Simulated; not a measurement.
# Predicting a coupling of RbVF3 from a short series in U

How does one exchange coupling of RbVF3 follow the Hubbard U? One row of the series is withheld as a test of the fit.

Method: PBEsol with U = 3.2 eV on V d; plane-wave spin-polarised DFT, collinear, default PAW files, exchange couplings from one run's states.

**1. The starting structure**

It takes space group Pm-3m (No. 221, cubic). The conventional cell has a = 4.182 Å, b = 4.182 Å, c = 4.182 Å, α = 90.00°, β = 90.00°, γ = 90.00°. Nearest to Rb lie 12 F at 2.96 Å. Nearest to V lie 6 F at 2.09 Å. Nearest to F lie 2 V at 2.09 Å and 4 Rb at 2.96 Å. Farther neighbours and most contacts between anions are not listed.

**2. The reference run**

Input file input.yaml:

```yaml
crystal:
  lattice:
    - [8.364, 0.0, 0.0]
    - [4.182, 4.182, 0.0]
    - [4.182, 0.0, 4.182]
  atoms:
    - { symbol: Rb, position: [0.0, 0.0, 0.0] }
    - { symbol: Rb, position: [0.5, 0.0, 0.0] }
    - { symbol: V, position: [0.75, 0.5, 0.5], spin: 2.2 }
    - { symbol: V, position: [0.25, 0.5, 0.5], spin: -2.2 }
    - { symbol: F, position: [0.0, 0.5, 0.0] }
    - { symbol: F, position: [0.5, 0.5, 0.0] }
    - { symbol: F, position: [0.5, 0.5, 0.5] }
    - { symbol: F, position: [0.0, 0.5, 0.5] }
    - { symbol: F, position: [0.0, 0.0, 0.5] }
    - { symbol: F, position: [0.5, 0.0, 0.5] }
magnetization:
  spin_polarized: true
kpoints:
  mp_grid: { grid: [4, 8, 8] }
  band_path:
    path:
      - [0.0, 0.0, 0.0]
      - [0.0, 0.5, 0.0]
      - [0.25, 0.625, 0.25]
      - [0.75, 0.75, 0.375]
      - [0.0, 0.0, 0.0]
      - [0.5, 0.5, 0.5]
      - [0.5, 0.75, 0.25]
    npoints: 11
hamiltonian:
  xc: pbesol
  hubbard:
    sites: [{ species: V, l: d, u_eff: 3.2, starting_ns: occupation_matrices }]
    projectors: ortho-atomic
scf:
  occupations: { method: fermi_dirac, width: 0.1 }
  lower_state_search: "off"
output:
  write_bands: true
  eigenstates:
    nscf_kmesh: { grid: [4, 8, 8] }
    top_band: c86
    exchange_couplings: { magnetic: [{ species: V }] }
checkpoint:
  read: ground.run
```

On the command line:

```console
dft run input.yaml --threads 4 --pin off --max-ram 8192MiB --backend cpu --events-out ev --progress --plain --runs-dir out
```

Numbers of over 12 decimals in the logs are rounded to 6 here.

The program printed:

```text
[...]
k-point 1 ↑: bands = [... 39 lower, 3.4317, 7.0524, 7.0848, 7.0848, 10.7815, 11.3526, 11.4655, 12.7447, ... 9 higher]
  k-point 2 ↑: bands = [... 39 lower, 3.4256, 7.0606, 7.1606, 7.1606, 11.3415, 11.3673, 11.7526, 12.7457, ... 9 higher]
  k-point 18 ↓: bands = [... 39 lower, 3.1653, 7.1557, 7.1752, 7.1752, 11.7437, 11.7437, 12.7123, 12.7213, ... 9 higher]
Occupation matrices written to <dir>
[key lines of the parts left out:]
SCF converged after 11 iterations
Magnetization: 0.0000 μB (43.0000 up, 43.0000 down)
Free energy (F): -17014.658285 eV
Fermi energy:    9.155415 eV
```

It took 3.7 min on 4 threads of Arm Neoverse V2, shared host; peak memory 2.1 GiB.

The state is antiferromagnetic, the couplings are taken by the formula for constrained moments, and E = −Σ J_ij e_i·e_j over ordered pairs of unit vectors. The series follows the V–V pairs at 4.18 Å that are the strongest in this run. The other runs read the same saved state with another U_eff and converge it again.

**3. The series**

| U (eV) | J (meV) | mean-field temperature (K) | largest moment (μB) | cheapest rotation on the mesh | gap |
| --- | --- | --- | --- | --- | --- |
| 0 | -5.704 | 270 | 2.19 | not negative | open |
| 1.28 | ? | ? | ? | ? | ? |
| 2.24 | -3.347 | 156 | 2.24 | not negative | open |
| 3.2 | -2.791 | 130 | 2.25 | not negative | open |
| 4.16 | -2.371 | 110 | 2.26 | not negative | open |
| 5.12 | -2.044 | 95.3 | 2.26 | not negative | open |

The cheapest rotation is the lowest energy of a small turn of the moments; a negative one marks a state that is not the lowest by its couplings. Wanted: J at U = 1.28 eV.

**4. The fit**

As a first guess: antiferromagnetic exchange by virtual hops, direct or through an anion, goes as t²/(U + Δ) in its simplest form, with a hopping t and an offset Δ that U does not change. Then 1/|J| is a straight line in U: 1/|J| = a + b U.

| x = U | y = 1/\|J\| | x − x̄ | y − ȳ | fit |
| --- | --- | --- | --- | --- |
| 0 | 0.1753 | -2.94 | -0.173 | 0.1690 |
| 2.24 | 0.2988 | -0.704 | -0.0499 | 0.3057 |
| 3.2 | 0.3583 | 0.256 | 0.00962 | 0.3643 |
| 4.16 | 0.4218 | 1.22 | 0.0731 | 0.4229 |
| 5.12 | 0.4892 | 2.18 | 0.141 | 0.4815 |

With x̄ = 2.944 and ȳ = 0.3487, least squares gives b = Σ(x − x̄)(y − ȳ)/Σ(x − x̄)² = 0.06105 and a = ȳ − b x̄ = 0.1690. At x = 1.28 the line gives y = 0.2471, so J = -4.05 meV.

**5. Results**

| Item | Value |
| --- | --- |
| J predicted by the fit | -4.05 meV |
| J of the withheld run | -4.12 meV |
| mean-field temperature of the withheld run | 193 K |
| largest moment of the withheld run | 2.22 μB |
| its cheapest rotation and gap | not negative, open |

In words: The fit predicts -4.05 meV, and the withheld run gave -4.12 meV: a miss of 1.7 %. The line holds the rows used within 4 % of J. The ratio a/b = 2.8 eV is the offset Δ of this form, an effective number.

What this leaves open: Temperatures are mean-field values for classical spins, which lie above the model's own transition. Against total energies, these couplings put the other orders at 11 meV («antiferro q=(0,1/2,1/2) +−», self-consistent 11), 22 meV («antiferro q=(0,0,1/2) +−», self-consistent 22) and 34 meV («ferro +», self-consistent 33) a magnetic atom above «antiferro q=(1/2,1/2,1/2) +−» (free energies at a smearing of 0.1 eV; pairs out to 10.2 Å, the last 1 Å of which moves the sums by up to 0.0025 meV; q in fractions of the reciprocal vectors of the smallest cell). The cell is a database entry; whether it is the phase that this substance takes at low temperature was not checked, so the results belong to this structure alone. The program's own search for lower states was off in the run that this rests on.

[Logs and program files are shortened in this print: banners, set-up blocks, solver, clock and traceback lines can be left out without a mark of their own.]

[Logs are printed without paths, hosts, clocks, repeated set-up lines and the standing remarks that a program may print on its own settings, such as how far it seeks lower states.]

[Hosts, paths, dates, database ids (printed as entryN), source tags and the programs' standing remarks are cut or masked in the printed files.]

[Where a cell is said to come from a database of computed structures, the database is the Materials Project.]
